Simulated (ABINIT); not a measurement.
# A GW run on FeAs2 (Lollingite) in ABINIT, with inputs changed

A base run on FeAs2 (Lollingite), then changed inputs.

Program: ABINIT 10.8.3. Level of theory: LDA and many-body steps on it, plane waves. Results are calculated unless marked as measured.

Report form: the programs' logs are mostly left out.

## 1. The starting structure

The structure is orthorhombic, space group Pnnm (No. 58). The conventional cell has a = 5.301 Å, b = 5.986 Å, c = 2.882 Å, α = 90.00°, β = 90.00°, γ = 90.00°. Nearest to Fe lie 6 As at 2.36 to 2.39 Å. Nearest to As lie 3 Fe at 2.36 to 2.39 Å and 1 As at 2.49 Å. Farther neighbours are not listed.

The cell and positions come from the Crystallography Open Database and are kept as given unless a step says otherwise.

## 2. Screening, 2×2×4 mesh, 118 bands, screening to 108.8 eV

This step: ABINIT 10.8.3; RPA screening on LDA, plane waves, norm-conserving pseudopotentials.

The RPA dielectric matrix is built and inverted for each q.

Input file run.abi:

```
acell 3*1.0 Angstrom
rprim 
  5.301200000000 0.000000000000 0.000000000000
  0.000000000000 5.985800000000 0.000000000000
  0.000000000000 0.000000000000 2.882200000000
ntypat 2
znucl 26 33
natom 6
typat 1 1 2 2 2 2
xred 
  0.000000000000 0.000000000000 -0.000000000000
  0.500000000000 0.500000000000 0.500000000000
  0.176300000000 0.362400000000 -0.000000000000
  0.823700000000 0.637600000000 -0.000000000000
  0.676300000000 0.137600000000 0.500000000000
  0.323700000000 0.862400000000 0.500000000000
pp_dirpath "pseudos"
pseudos "Fe.upf, As.upf"
ecut 65
ngkpt 2 2 4
nshiftk 1
shiftk 0 0 0
kptopt 1
chksymbreak 0
istwfk *1
occopt 1
irdwfk 1
optdriver 3
nband 118
ecuteps 4
inclvkb 2
awtr 1
symchi 1
indata_prefix "in"
outdata_prefix "out"
tmpdata_prefix "tmp"
```

Started as:

```
> OMP_NUM_THREADS=1 mpirun -n 16 abinit run.abi > log
```

It took 96 s on 16 MPI ranks of Arm Neoverse V2, shared host; peak memory 22 GiB; 26 min of CPU time.

This step gave:

| Item | Value |
| --- | --- |
| ε∞ with local fields, on this mesh, along the program's q direction | 26.95 |
| the same without local fields | 27.86 |
| plasma frequency | 43.24 eV |
| plane waves in the screening matrix | 243 |

Local fields lower ε∞ by 3 %. On a Γ-centred mesh this coarse the value itself is usually too large, while a short band sum pulls it down.

## 3. Base

The self-energy is evaluated for the states that the input lists, and the levels follow from it, in one-shot runs by the linearised quasiparticle equation.

This step: G0W0 on LDA, plane waves, norm-conserving pseudopotentials.

Changes to run.abi since step 2:

```diff
@@ -27,8 +27,21 @@
 irdwfk 1
-optdriver 3
+optdriver 4
 nband 118
+gwcalctyp 0
+ecutsigx 65
+symsigma 1
+nkptgw 4
+kptgw 
+  0.0000000000 0.5000000000 0.2500000000
+  0.0000000000 0.0000000000 0.2500000000
+  0.5000000000 0.5000000000 0.5000000000
+  0.0000000000 0.0000000000 0.0000000000
+bdgw 
+  61 64
+  61 64
+  61 64
+  61 64
 ecuteps 4
-inclvkb 2
-awtr 1
-symchi 1
+irdscr 1
+ppmodel 1
 indata_prefix "in"
```

Elapsed: 15 s, on 16 MPI ranks; peak memory 9.6 GiB; 3.9 min of CPU time.

This step gave:

| Property | Result |
| --- | --- |
| G0W0 gap on the mesh | 0.3820 eV |
| starting gap on the mesh | 0.2727 eV |
| k of the valence top | 0, 0, 0 |
| k of the conduction bottom | 0, 0, 0.25 |
| Z at the valence top | 0.698 |
| Z at the conduction bottom | 0.719 |
| least direct G0W0 gap on the computed points | 0.7250 eV |

The gap on the mesh goes from 0.27 eV to 0.38 eV, a correction of +0.11 eV.

## 4. Smaller part of the screening matrix

Changes to run.abi since step 3:

```diff
@@ -43,3 +43,3 @@
   61 64
-ecuteps 4
+ecuteps 1
 irdscr 1
```

Wall time 11 s (16 MPI ranks); peak memory 8.8 GiB.

This step gave:

```yaml
g0w0_gap_on_the_mesh: 0.6360 eV
starting_gap_on_the_mesh: 0.2727 eV
k_of_the_valence_top: 0, 0, 0.25
k_of_the_conduction_bottom: 0, 0, 0.25
z_at_the_valence_top: 0.777
z_at_the_conduction_bottom: 0.781
least_direct_g0w0_gap_on_the_computed_points: 0.6360 eV
```

## 5. Fewer bands in the self-energy

Changes to run.abi since step 4:

```diff
@@ -28,3 +28,3 @@
 optdriver 4
-nband 118
+nband 82
 gwcalctyp 0
@@ -43,3 +43,3 @@
   61 64
-ecuteps 1
+ecuteps 4
 irdscr 1
```

The job ended after 13 s (16 MPI ranks; peak memory 9.4 GiB; 3.5 min of CPU time).

This step gave:

- G0W0 gap on the mesh: 0.4150 eV
- starting gap on the mesh: 0.2727 eV
- k of the valence top: 0, 0.5, 0.25
- k of the conduction bottom: 0, 0, 0.25
- Z at the valence top: 0.735
- Z at the conduction bottom: 0.724
- least direct G0W0 gap on the computed points: 0.7730 eV

## 6. Broadening of the poles

Changes to run.abi since step 5:

```diff
@@ -28,3 +28,3 @@
 optdriver 4
-nband 82
+nband 118
 gwcalctyp 0
@@ -46,2 +46,3 @@
 ppmodel 1
+zcut 0.5 eV
 indata_prefix "in"
```

Wall time 15 s (16 MPI ranks); peak memory 9.5 GiB.

This step gave:

```
G0W0 gap on the mesh                         : 0.3820 eV
starting gap on the mesh                     : 0.2727 eV
k of the valence top                         : 0, 0, 0
k of the conduction bottom                   : 0, 0, 0.25
least direct G0W0 gap on the computed points : 0.7240 eV
```

Against G0W0 in ABINIT (2×2×4 mesh, 118 bands, screening to 108.8 eV, Godby-Needs plasmon pole), the gap moves by +0.000 eV.

## 7. No symmetry in the self-energy

Changes to run.abi since step 6:

```diff
@@ -31,3 +31,3 @@
 ecutsigx 65
-symsigma 1
+symsigma 0
 nkptgw 4
@@ -46,3 +46,2 @@
 ppmodel 1
-zcut 0.5 eV
 indata_prefix "in"
```

Elapsed: 16 s, on 16 MPI ranks; peak memory 10 GiB; 4.3 min of CPU time.

This step gave:

```yaml
g0w0_gap_on_the_mesh: 0.3820 eV
starting_gap_on_the_mesh: 0.2727 eV
k_of_the_valence_top: 0, 0, 0
k_of_the_conduction_bottom: 0, 0, 0.25
least_direct_g0w0_gap_on_the_computed_points: 0.7250 eV
```

Against G0W0 in ABINIT (2×2×4 mesh, 118 bands, screening to 108.8 eV, Godby-Needs plasmon pole), the gap moves by +0.000 eV.

## 8. A keyword of another program

Changes to run.abi since step 7:

```diff
@@ -31,3 +31,3 @@
 ecutsigx 65
-symsigma 0
+symsigma 1
 nkptgw 4
@@ -46,2 +46,3 @@
 ppmodel 1
+ecut_chi 100
 indata_prefix "in"
```

It took 0.79 s on 16 MPI ranks; peak memory 0.05 GiB.

The run stopped with an error after 0.79 s.

The program's words: Found token: `ECUT_CHI` in the input file. This name is not one of the registered input variable names (see Action: check your input file. Perhaps you mistyped the input variable, or specified "img", although this was not permitted for this input variable.

The fault put into this input: a keyword of another program.

## 9. Contour deformation on a plasmon-pole file

Changes to run.abi since step 8:

```diff
@@ -29,3 +29,3 @@
 nband 118
-gwcalctyp 0
+gwcalctyp 2
 ecutsigx 65
@@ -45,4 +45,2 @@
 irdscr 1
-ppmodel 1
-ecut_chi 100
 indata_prefix "in"
```

Run time: 9.2 s. Hardware: 16 MPI ranks; peak memory 8.9 GiB.

The run stopped with an error after 9.2 s.

The fault put into this input: contour deformation on a plasmon-pole file.

## 10. Side by side

Times are wall times on 16 MPI ranks of Arm Neoverse V2, shared host, good to a factor of about two. A run's time includes the screening step that it read.

```csv
run,mesh,bands,screening cutoff (eV),DFT gap (eV),gap on the mesh (eV),direct (eV),ε∞ used,time
base,2×2×4,118,108.8,0.273,0.382,0.725,26.95,1.8 min
smaller part of the screening matrix,2×2×4,118,27.2,0.273,0.636,0.636,26.95,1.8 min
fewer bands in the self-energy,2×2×4,82,108.8,0.273,0.415,0.773,26.95,1.8 min
broadening of the poles,2×2×4,118,108.8,0.273,0.382,0.724,26.95,1.9 min
no symmetry in the self-energy,2×2×4,118,108.8,0.273,0.382,0.725,26.95,1.9 min
```

## 11. Results

* base: 0.382 eV
* smaller part of the screening matrix: 0.636 eV
* fewer bands in the self-energy: 0.415 eV
* broadening of the poles: 0.382 eV
* no symmetry in the self-energy: 0.382 eV
* known limits: not at the basis limit; mesh may overstate the screening; no spin polarisation; d states lean on the start; no spin-orbit coupling; coarse k mesh

What this shows: Smaller part of the screening matrix: +0.254 eV against base (keys changed: ecuteps). Fewer bands in the self-energy: +0.033 eV against base (keys changed: nband). Broadening of the poles: no change against base (keys changed: zcut). No symmetry in the self-energy: no change against base (keys changed: symsigma). Bands and cutoff are finite, so the gap is not at the basis limit. The miss can reach some tenths of an eV and take either sign; the mesh is an error of its own. The 2×2×4 mesh is coarse for this cell, which bears on the long-range parts of exchange and screening. For the LDA start: The RPA ε∞ on this mesh reaches over 25; with a narrow direct gap a coarse mesh can overstate it, and the correction is then too small. The runs have no spin polarisation. For a closed low-spin shell that is the natural state; where a d or f shell is open it is a constraint, and the gap is then not the crystal's own. With d states at the gap, one-shot GW leans hard on its start. The many-body steps are scalar-relativistic: spin-orbit coupling is not in them.

[Paths, hosts, dates, memory and timing lines, banners, echoed tables and standing remarks are left out of the program output.]

[Logs are printed without paths, hosts, clocks, repeated set-up lines and the standing remarks that a program may print on its own settings, such as how far it seeks lower states.]

[Runs of the session that timed out or met a known fault of the program may be left out.]

[Hosts, paths, dates, database ids (printed as entryN), source tags and the programs' standing remarks are cut or masked in the printed files.]

[G0W0 gaps are taken among the corrected bands and points alone; a level outside them can change the order at an edge.]

[Where the unnamed code stands beside ABINIT at settings called matched, ABINIT's density can come from a denser mesh and the files from another edition; pairs whose starting gaps differed by over 0.03 eV were left out, so agreement reads better than it is.]
